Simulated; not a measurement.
# NaHO (P2_1/m): what size, symmetry and threads cost in G0W0

Wanted: scaling of time and memory of G0W0 for NaHO (P2_1/m), at one physical accuracy.

Program: an electronic-structure code. Level of theory: G0W0 on LDA, plane waves, PAW. Results are calculated unless marked as measured.

## 1. Starting point

The structure is monoclinic, space group P2_1/m (No. 11). The conventional cell has a = 3.378 Å, b = 3.372 Å, c = 5.607 Å, α = 90.00°, β = 106.10°, γ = 90.00°. Na has 5 O at 2.26 to 2.42 Å nearest. Nearest to H lie 1 O at 0.98 Å. Nearest to O lie 1 H at 0.98 Å and 5 Na at 2.26 to 2.42 Å. Farther neighbours and most contacts between anions are not listed.

The cell is the Materials Project's (PBE, PBE+U or r2SCAN) relaxed one; the ions were relaxed with LDA. The default PAW set here is soft_2. Its files were made with PBE.

## 2. 6 atoms (1×1×1 cells), 4×4×2 mesh

Now the one-shot GW correction: screening in the RPA, then the self-energy of the levels asked for.

Contents of input.yaml:

```yaml
crystal:
  lattice:
    - [3.3778928494, 0.0, 0.0]
    - [0.0, 3.3720636, 0.0]
    - [-1.5551686054, 0.0, 5.386956247]
  atoms:
    - { symbol: Na, position: [0.6666984199, 0.25, 0.8209722822] }
    - { symbol: Na, position: [0.3333015801, 0.75, 0.1790277178] }
    - { symbol: H, position: [0.967018579, 0.25, 0.4216768019] }
    - { symbol: H, position: [0.032981421, 0.75, 0.5783231981] }
    - { symbol: O, position: [0.1434401773, 0.75, 0.7586469951] }
    - { symbol: O, position: [0.8565598227, 0.25, 0.2413530049] }
kpoints:
  mp_grid: { grid: [4, 4, 2] }
hamiltonian:
  xc: lda
scf:
  occupations: { method: fixed }
gw:
  n_empty_bands: 64
  ecut_chi: 60.0
  qp_bands: [v1, c1]
  qp_kpoints: band_edges
  screening: { model: contour_deformation }
```

Command:

```console
> dft run input.yaml --threads 16 --pin off --max-ram 36864MiB --backend cpu --events-out ev --progress --plain --runs-dir out
```

Numbers of over 12 decimals in the logs are rounded to 6 here.

Output:

```text
Engine: dft, aarch64-unknown-linux-gnu
Pseudopotentials: kind: paw
Pseudopotential: Na, paw, valence charge 9, recommended cutoff 420 eV (normal), Na.paw
Pseudopotential: H, paw, valence charge 1, recommended cutoff 420 eV (normal), H.paw
Pseudopotential: O, paw, valence charge 6, recommended cutoff 420 eV (normal), O.paw
Functional definition: SPW92
  exchange = slater_x
  correlation = pw_c
Crystal: 6 atoms, lattice volume = 61.360 Å³
Basis set: ecut = 420 eV, 1197 PW (Γ)
Bands: 22, of which v1, the nominal top of the filled ones, is band 16 counted from 1 (15 counted from 0)
Symmetry: 4 space group operations
Space group: P21/m (ITA 11), of the structure as read, at distance tolerance 3.9e-5 Å
k-points: 18 of 32
Non-local potential: Na, projectors of the file, l = 0: 3, l = 1: 2, l = 2: 1
Non-local potential: H, projectors of the file, l = 0: 2, l = 1: 1
Non-local potential: O, projectors of the file, l = 0: 2, l = 1: 2, l = 2: 1
PAW form: soft (Blöchl's): semilocal exchange-correlation on the pseudo side does not see the compensation charge
PAW frozen core: Na, regenerated for the run's functional, and the local potential with it (the file was generated under x = pbe(κ = 0.804, μ = 0.219515), c = pbe(β = 0.066725))
PAW frozen core: O, regenerated for the run's functional, and the local potential with it (the file was generated under x = pbe(κ = 0.804, μ = 0.219515), c = pbe(β = 0.066725))
PAW one-centre angular grid: Na, 110 points (default); XC on 64 Gauss nodes
PAW one-centre angular grid: H, 110 points (default); XC on 64 Gauss nodes
PAW one-centre angular grid: O, 110 points (default); XC on 64 Gauss nodes
Initial density: superposition of atomic densities (neutral atoms: chi_scale 0, normalization atom), corrected by the library's trained network
Initial wavefunctions: pseudopotential atomic-orbital guess
Functional: x = slater, c = lda
SCF iter   1: F=—  HF=-4078.055486 eV  |F-HF|=—  |Δ(HF+E_count)|=         —  Δρ=1.45e-2  dr2=1.04e-1  ethr=1.77e-3  ⟨swp⟩=4.2  Hψ=1536  notcnv=0  defer=65
preconditioner: auto → none  [insulator: Δε(μ)=2.763 eV  Ē_g=21.406 eV  n_scr=14 (ndim 8)  ℏωp=25.1 eV  f_vac=0.092  ε∞_Penn≈2.4]
SCF iter   2: F=—  HF=-4078.023567 eV  |F-HF|=—  |Δ(HF+E_count)|=   3.19e-2  Δρ=7.96e-3  dr2=2.21e-2  ethr=3.24e-4  ⟨swp⟩=2.1  Hψ=696  notcnv=0  defer=72
SCF iter   3: F=—  HF=-4078.017326 eV  |F-HF|=—  |Δ(HF+E_count)|=   6.24e-3  Δρ=2.27e-3  dr2=2.59e-3  ethr=6.92e-5  ⟨swp⟩=2.0  Hψ=550  notcnv=0  defer=72
SCF iter   4: F=—  HF=-4078.016586 eV  |F-HF|=—  |Δ(HF+E_count)|=   7.40e-4  Δρ=7.58e-4  dr2=2.03e-4  ethr=8.09e-6  ⟨swp⟩=2.0  Hψ=488  notcnv=0  defer=70
SCF iter   5: F=—  HF=-4078.016519 eV  |F-HF|=—  |Δ(HF+E_count)|=   6.65e-5  Δρ=1.17e-4  dr2=6.20e-6  ethr=6.34e-7  ⟨swp⟩=2.6  Hψ=493  notcnv=0  defer=27
SCF iter   6: F=—  HF=-4078.016518 eV  |F-HF|=—  |Δ(HF+E_count)|=   1.55e-6  Δρ=2.20e-5  dr2=1.41e-7  ethr=1.94e-8  ⟨swp⟩=2.9  Hψ=667  notcnv=0  defer=26
SCF iter   7: F=-4078.016518 eV  HF=-4078.016518 eV  |F-HF|=2.75e-10  |Δ(HF+E_count)|=   9.65e-9  Δρ=2.50e-6  dr2=1.71e-9  ethr=3.13e-10  ⟨swp⟩=7.2  Hψ=1301  notcnv=0
SCF 1 converged in 7 iterations: F = -4078.016518 eV  dr2 = 1.71e-9
[...]
NSCF: frozen V_eff on 18 k-points
G₀W₀ screening: q 1/18
[... further progress lines ...]
NSCF: frozen V_eff on 1 k-points
NSCF: frozen V_eff on 1 k-points
SCF converged after 7 iterations
Free energy (F): -4078.016518 eV
Harris-Foulkes:  -4078.016518 eV  (|F-HF|=2.75e-10)
Internal energy: -4078.016518 eV  (E = F + TS)
E sigma→0 (E₀):  -4078.016518 eV
Fermi energy:    1.837995 eV
--- Per-component energies (eV) ---
  E_band       = -476.069590
  E_kinetic    = 618.938423
  E_local      = -3288.493495  (includes V_loc(G=0)·N_el)
  E_nonlocal   = 337.063340
  E_hartree    = 1160.861769
  E_xc         = -239.611433
  E_vxc        = -309.689706  (∫ρ·V_xc dr)
  E_paw        = -784.839268  (= ΣΔE_a)
  E_vpaw       = -155.616026  (= ΣTr[D̂ρ^β])
  E_aug_tail   = 0.002603  (compensation charges beyond the density's cutoff)
  E_ewald      = -1882.414079
  E_core_change = 0.475623  (= ΣΔE_core)
  E_smearing   = -0.000000  (= −TS)
  E_closure    = 0.000000  (closes the sum)
  Σ components = -4078.016518   (vs F -4078.016518, Δ=0.00e0)
--- Band table (eV; the first three rows and the last of 18) ---
  k-point 0: bands = [... 12 lower, 1.3119, 1.5633, 1.6285, 1.8380, 4.7647, 10.2917, 10.6128, 12.6305, ... 2 higher]
  k-point 1: bands = [... 12 lower, 1.4000, 1.4648, 1.6617, 1.8034, 5.9915, 8.2951, 11.7492, 12.0625, ... 2 higher]
  k-point 2: bands = [... 12 lower, 0.6295, 0.7911, 1.5825, 1.6265, 6.1546, 10.5834, 10.7873, 12.3467, ... 2 higher]
  k-point 17: bands = [... 12 lower, 0.3951, 0.3951, 0.8005, 0.8005, 10.0984, 10.0984, 10.5430, 10.5430, ... 2 higher]
--- G₀W₀: contour deformation, 6 samples at zero and on the imaginary axis and 2 off it, 32 q-points, 64 empty bands' worth ---
  eigenvalues of the whole cell's RPA ε∞ on this k-mesh (on a slab, of 1 + 4πα/V) = 2.3172, 2.4371, 2.6524; static W/v taken at q = 0 is 0.407338
  gw.qp_kpoints: band_edges: 10 of 18 stored k-points solved, in 1 pass; an edge of the gap read off the rows below is read off those points alone
    valence top: of the k-points left out ik 9 came nearest to being solved in a further pass, in band 16 (counted from 1, as in the quasiparticle table): it holds the edge there only if its correction is more favourable than any solved in that band by at least 0.569 eV; those differ by 0.088 eV
    conduction bottom: of the k-points left out ik 8 came nearest to being solved in a further pass, in band 17 (counted from 1, as in the quasiparticle table): it holds the edge there only if its correction is more favourable than any solved in that band by at least 2.348 eV; those differ by 0.417 eV
    ik  band        ε_KS         Σx   Σc(E_QP)       V_xc       Z   E_QP_lin       E_QP  E_QP is
     0    16      1.8380   -26.0594     4.5966   -20.3170  0.7616     0.6637     0.6921  root
     0    17      4.7647    -6.3592    -3.1870   -11.0048  0.8434     6.2570     6.2232  root
     1    16      1.8034   -26.0969     4.6679   -20.2308  0.7601     0.5727     0.6052  root
     1    17      5.9915    -7.0700    -3.2450   -11.9783  0.8315     7.7070     7.6548  root
     2    16      1.6265   -25.8760     4.6988   -19.9436  0.7586     0.3573     0.3929  root
     2    17      6.1546    -8.1220    -2.9826   -12.6960  0.8275     7.7937     7.7460  root
     3    16      1.7534   -26.0037     4.6840   -20.1151  0.7593     0.5156     0.5488  root
     3    17      6.7922    -7.3051    -3.2733   -12.2780  0.8249     8.5523     8.4918  root
     4    16      1.6132   -25.7598     4.6958   -19.8384  0.7582     0.3524     0.3875  root
     4    17      8.4412    -7.5290    -3.4370   -12.7409  0.8095    10.3000    10.2160  root
     5    16      1.6161   -25.7704     4.6961   -19.8497  0.7582     0.3563     0.3914  root
     5    17      8.1246    -5.8677    -3.5424   -11.0513  0.8261     9.8284     9.7658  root
     6    16      1.7924   -25.9819     4.6189   -20.2060  0.7608     0.6059     0.6354  root
     6    17      6.1556    -7.9922    -3.0906   -12.7186  0.8286     7.8411     7.7913  root
     7    16      1.7079   -25.8957     4.6327   -20.0836  0.7602     0.4972     0.5285  root
     7    17      6.6674    -7.6545    -3.2185   -12.5786  0.8253     8.4317     8.3730  root
    12    16      1.7365   -25.8924     4.6398   -20.0836  0.7600     0.5369     0.5675  root
    12    17      8.0569    -7.3913    -3.7291   -12.9956  0.8183    10.0203     9.9321  root
    13    16      1.7423   -25.8957     4.6394   -20.0874  0.7600     0.5429     0.5734  root
    13    17      7.9764    -7.2598    -3.7060   -12.8234  0.8211     9.9164     9.8341  root
```

It took 2.7 s on 16 threads of Arm Neoverse V2, shared host; peak memory 0.54 GiB; 27 s of CPU time.

Reading the cycles: dr2 is the Hartree energy of the density residual (eV), the measure of convergence; HF is the Harris–Foulkes estimate of the energy, which meets the free energy F at convergence.

This step gave:

* bands summed: 80
* RPA ε∞ on this mesh (eigenvalues): 2.317, 2.437, 2.652
* plane waves in the screening matrix: 69
* q-points in the mesh: 32
* G0W0 gap on the mesh: 5.531 eV
* k of the valence top: 0, 0, 0
* k of the conduction bottom: 0, 0, 0
* starting gap on the mesh: 2.927 eV
* Z at the valence top: 0.7616
* Z at the conduction bottom: 0.8434
* least direct G0W0 gap on the computed points: 5.531 eV

The gap on the mesh goes from 2.93 eV to 5.53 eV, a correction of +2.60 eV. Between the two edge states, bare exchange in place of the xc potential would open the gap by 10.39 eV, and correlation takes back 7.78 eV.

## 3. No symmetry, 4×4×2 mesh

Edit input.yaml of step 2 so:

```diff
@@ -12,2 +12,3 @@
     - { symbol: O, position: [0.8565598227, 0.25, 0.2413530049] }
+  symmetry: { detect: false }
 kpoints:
```

Output:

```text
[...]
Crystal: 6 atoms, lattice volume = 61.360 Å³
Basis set: ecut = 420 eV, 1197 PW (Γ)
Bands: 22, of which v1, the nominal top of the filled ones, is band 16 counted from 1 (15 counted from 0)
Symmetry: 1 space group operations
k-points: 20 of 32 (time reversal used)
[...]
3    17      6.7922    -7.3051    -3.2733   -12.2780  0.8249     8.5523     8.4918  root
[...]
14    16      1.7365   -25.8924     4.6398   -20.0836  0.7600     0.5369     0.5675  root
    14    17      8.0569    -7.3913    -3.7291   -12.9956  0.8183    10.0203     9.9321  root
    15    16      1.7423   -25.8957     4.6394   -20.0874  0.7600     0.5429     0.5734  root
    15    17      7.9764    -7.2598    -3.7060   -12.8234  0.8211     9.9164     9.8341  root
[key lines of the parts left out:]
SCF converged after 7 iterations
Free energy (F): -4078.016518 eV
Fermi energy:    1.837998 eV
```

Run time: 4.1 s. Hardware: 16 threads; peak memory 0.74 GiB.

Numbers from this step:

* bands summed: 80
* RPA ε∞ on this mesh (eigenvalues): 2.317, 2.437, 2.652
* plane waves in the screening matrix: 69
* G0W0 gap on the mesh: 5.531 eV
* k of the valence top: 0, 0, 0
* k of the conduction bottom: 0, 0, 0
* starting gap on the mesh: 2.927 eV
* least direct G0W0 gap on the computed points: 5.531 eV

Against the run with 4×4×2 mesh, 64 empty bands, screening to 60 eV, the gap moves by +0.000 eV.

## 4. 1 thread, 4×4×2 mesh

Edit input.yaml of step 3 so:

```diff
@@ -12,3 +12,2 @@
     - { symbol: O, position: [0.8565598227, 0.25, 0.2413530049] }
-  symmetry: { detect: false }
 kpoints:
```

Command:

```console
> dft run input.yaml --threads 1 --pin off --max-ram 36864MiB --backend cpu --events-out ev --progress --plain --runs-dir out
```

Output:

```text
[...]
Crystal: 6 atoms, lattice volume = 61.360 Å³
Basis set: ecut = 420 eV, 1197 PW (Γ)
Bands: 22, of which v1, the nominal top of the filled ones, is band 16 counted from 1 (15 counted from 0)
Symmetry: 4 space group operations
[...]
k-points: 18 of 32
[...]
3    17      6.7922    -7.3051    -3.2733   -12.2780  0.8249     8.5523     8.4918  root
[...]
12    16      1.7365   -25.8924     4.6398   -20.0836  0.7600     0.5369     0.5675  root
    12    17      8.0569    -7.3913    -3.7291   -12.9956  0.8183    10.0203     9.9321  root
    13    16      1.7423   -25.8957     4.6394   -20.0874  0.7600     0.5429     0.5734  root
    13    17      7.9764    -7.2598    -3.7060   -12.8234  0.8211     9.9164     9.8341  root
[key lines of the parts left out:]
SCF converged after 7 iterations
Free energy (F): -4078.016518 eV
Fermi energy:    1.837995 eV
```

Run time: 19 s. Hardware: 1 thread; peak memory 0.3 GiB.

This step gave:

```yaml
bands_summed: 80
rpa_eps_infinity_on_this_mesh_eigenvalues: 2.317, 2.437, 2.652
plane_waves_in_the_screening_matrix: 69
g0w0_gap_on_the_mesh: 5.531 eV
k_of_the_valence_top: 0, 0, 0
k_of_the_conduction_bottom: 0, 0, 0
starting_gap_on_the_mesh: 2.927 eV
least_direct_g0w0_gap_on_the_computed_points: 5.531 eV
```

Against the run with 4×4×2 mesh, 64 empty bands, screening to 60 eV, the gap moves by +0.000 eV.

## 5. 2 threads, 4×4×2 mesh

input.yaml is that of step 4.

Command:

```console
> dft run input.yaml --threads 2 --pin off --max-ram 36864MiB --backend cpu --events-out ev --progress --plain --runs-dir out
```

Output:

```text
[...]
Crystal: 6 atoms, lattice volume = 61.360 Å³
Basis set: ecut = 420 eV, 1197 PW (Γ)
Bands: 22, of which v1, the nominal top of the filled ones, is band 16 counted from 1 (15 counted from 0)
Symmetry: 4 space group operations
[...]
k-points: 18 of 32
[...]
3    17      6.7922    -7.3051    -3.2733   -12.2780  0.8249     8.5523     8.4918  root
[...]
12    16      1.7365   -25.8924     4.6398   -20.0836  0.7600     0.5369     0.5675  root
    12    17      8.0569    -7.3913    -3.7291   -12.9956  0.8183    10.0203     9.9321  root
    13    16      1.7423   -25.8957     4.6394   -20.0874  0.7600     0.5429     0.5734  root
    13    17      7.9764    -7.2598    -3.7060   -12.8234  0.8211     9.9164     9.8341  root
[key lines of the parts left out:]
SCF converged after 7 iterations
Free energy (F): -4078.016518 eV
Fermi energy:    1.837995 eV
```

Elapsed: 11 s, on 2 threads; peak memory 0.3 GiB.

(Unchanged from step 4.)

Against the run with 4×4×2 mesh, 64 empty bands, screening to 60 eV, the gap moves by +0.000 eV.

## 6. 4 threads, 4×4×2 mesh

input.yaml is that of step 5.

Command:

```console
> dft run input.yaml --threads 4 --pin off --max-ram 36864MiB --backend cpu --events-out ev --progress --plain --runs-dir out
```

Output:

```text
[...]
Crystal: 6 atoms, lattice volume = 61.360 Å³
Basis set: ecut = 420 eV, 1197 PW (Γ)
Bands: 22, of which v1, the nominal top of the filled ones, is band 16 counted from 1 (15 counted from 0)
Symmetry: 4 space group operations
[...]
k-points: 18 of 32
[...]
3    17      6.7922    -7.3051    -3.2733   -12.2780  0.8249     8.5523     8.4918  root
[...]
12    16      1.7365   -25.8924     4.6398   -20.0836  0.7600     0.5369     0.5675  root
    12    17      8.0569    -7.3913    -3.7291   -12.9956  0.8183    10.0203     9.9321  root
    13    16      1.7423   -25.8957     4.6394   -20.0874  0.7600     0.5429     0.5734  root
    13    17      7.9764    -7.2598    -3.7060   -12.8234  0.8211     9.9164     9.8341  root
[key lines of the parts left out:]
SCF converged after 7 iterations
Free energy (F): -4078.016518 eV
Fermi energy:    1.837995 eV
```

The job ended after 5.9 s (4 threads; peak memory 0.33 GiB).

(Unchanged from step 4.)

Against the run with 4×4×2 mesh, 64 empty bands, screening to 60 eV, the gap moves by +0.000 eV.

## 7. 8 threads, 4×4×2 mesh

input.yaml is that of step 6.

Command:

```console
> dft run input.yaml --threads 8 --pin off --max-ram 36864MiB --backend cpu --events-out ev --progress --plain --runs-dir out
```

Output:

```text
[...]
Crystal: 6 atoms, lattice volume = 61.360 Å³
Basis set: ecut = 420 eV, 1197 PW (Γ)
Bands: 22, of which v1, the nominal top of the filled ones, is band 16 counted from 1 (15 counted from 0)
Symmetry: 4 space group operations
[...]
k-points: 18 of 32
[...]
3    17      6.7922    -7.3051    -3.2733   -12.2780  0.8249     8.5523     8.4918  root
[...]
12    16      1.7365   -25.8924     4.6398   -20.0836  0.7600     0.5369     0.5675  root
    12    17      8.0569    -7.3913    -3.7291   -12.9956  0.8183    10.0203     9.9321  root
    13    16      1.7423   -25.8957     4.6394   -20.0874  0.7600     0.5429     0.5734  root
    13    17      7.9764    -7.2598    -3.7060   -12.8234  0.8211     9.9164     9.8341  root
[key lines of the parts left out:]
SCF converged after 7 iterations
Free energy (F): -4078.016518 eV
Fermi energy:    1.837995 eV
```

Elapsed: 3.8 s, on 8 threads; peak memory 0.4 GiB; 23 s of CPU time.

(Unchanged from step 4.)

Against the run with 4×4×2 mesh, 64 empty bands, screening to 60 eV, the gap moves by +0.000 eV.

## 8. 12 atoms (1×2×1 cells), 4×2×2 mesh

Contents of input.yaml:

```yaml
crystal:
  lattice:
    - [3.3778928494, 0.0, 0.0]
    - [0.0, 6.7441272, 0.0]
    - [-1.5551686054, 0.0, 5.386956247]
  atoms:
    - { symbol: Na, position: [0.6666984199, 0.125, 0.8209722822] }
    - { symbol: Na, position: [0.3333015801, 0.375, 0.1790277178] }
    - { symbol: H, position: [0.967018579, 0.125, 0.4216768019] }
    - { symbol: H, position: [0.032981421, 0.375, 0.5783231981] }
    - { symbol: O, position: [0.1434401773, 0.375, 0.7586469951] }
    - { symbol: O, position: [0.8565598227, 0.125, 0.2413530049] }
    - { symbol: Na, position: [0.6666984199, 0.625, 0.8209722822] }
    - { symbol: Na, position: [0.3333015801, 0.875, 0.1790277178] }
    - { symbol: H, position: [0.967018579, 0.625, 0.4216768019] }
    - { symbol: H, position: [0.032981421, 0.875, 0.5783231981] }
    - { symbol: O, position: [0.1434401773, 0.875, 0.7586469951] }
    - { symbol: O, position: [0.8565598227, 0.625, 0.2413530049] }
kpoints:
  mp_grid: { grid: [4, 2, 2] }
hamiltonian:
  xc: lda
scf:
  occupations: { method: fixed }
gw:
  n_empty_bands: 128
  ecut_chi: 60.0
  qp_bands: [v1, c1]
  qp_kpoints: band_edges
  screening: { model: contour_deformation }
```

Command:

```console
> dft run input.yaml --threads 16 --pin off --max-ram 36864MiB --backend cpu --events-out ev --progress --plain --runs-dir out
```

Output:

```text
[...]
Crystal: 12 atoms, lattice volume = 122.720 Å³
Basis set: ecut = 420 eV, 2405 PW (Γ)
Bands: 44, of which v1, the nominal top of the filled ones, is band 32 counted from 1 (31 counted from 0)
Symmetry: 8 space group operations
[...]
k-points: 12 of 16
[...]
3    33      6.7922    -7.3052    -3.2735   -12.2780  0.8249     8.5521     8.4916  root
[...]
8    32      1.7366   -25.8923     4.6401   -20.0835  0.7600     0.5372     0.5678  root
     8    33      8.0569    -7.3913    -3.7294   -12.9956  0.8183    10.0200     9.9318  root
     9    32      1.7424   -25.8957     4.6396   -20.0874  0.7600     0.5432     0.5737  root
     9    33      7.9764    -7.2598    -3.7064   -12.8234  0.8211     9.9159     9.8337  root
[key lines of the parts left out:]
SCF converged after 7 iterations
Free energy (F): -8156.033036 eV
Fermi energy:    1.838043 eV
```

Elapsed: 6.9 s, on 16 threads; peak memory 1.1 GiB.

This step gave:

```
bands summed                                 : 160
RPA ε∞ on this mesh (eigenvalues)            : 2.317, 2.437, 2.652
plane waves in the screening matrix          : 137
G0W0 gap on the mesh                         : 5.531 eV
k of the valence top                         : 0, 0, 0
k of the conduction bottom                   : 0, 0, 0
starting gap on the mesh                     : 2.927 eV
least direct G0W0 gap on the computed points : 5.531 eV
```

The gap on the mesh goes from 2.93 eV to 5.53 eV, a correction of +2.60 eV. Between the two edge states, bare exchange in place of the xc potential would open the gap by 10.39 eV, and correlation takes back 7.78 eV.

(Part 1 of 2 ends here.)

[Paths, hosts, dates, memory and timing lines, banners, echoed tables and standing remarks are left out of the program output.]

[Logs are printed without paths, hosts, clocks, repeated set-up lines and the standing remarks that a program may print on its own settings, such as how far it seeks lower states.]

[Runs of the session that timed out or met a known fault of the program may be left out.]

[Cells called generated may have been cut or substituted from an entry of the Crystallography Open Database or the Materials Project.]

[Hosts, paths, dates, database ids (printed as entryN), source tags and the programs' standing remarks are cut or masked in the printed files.]
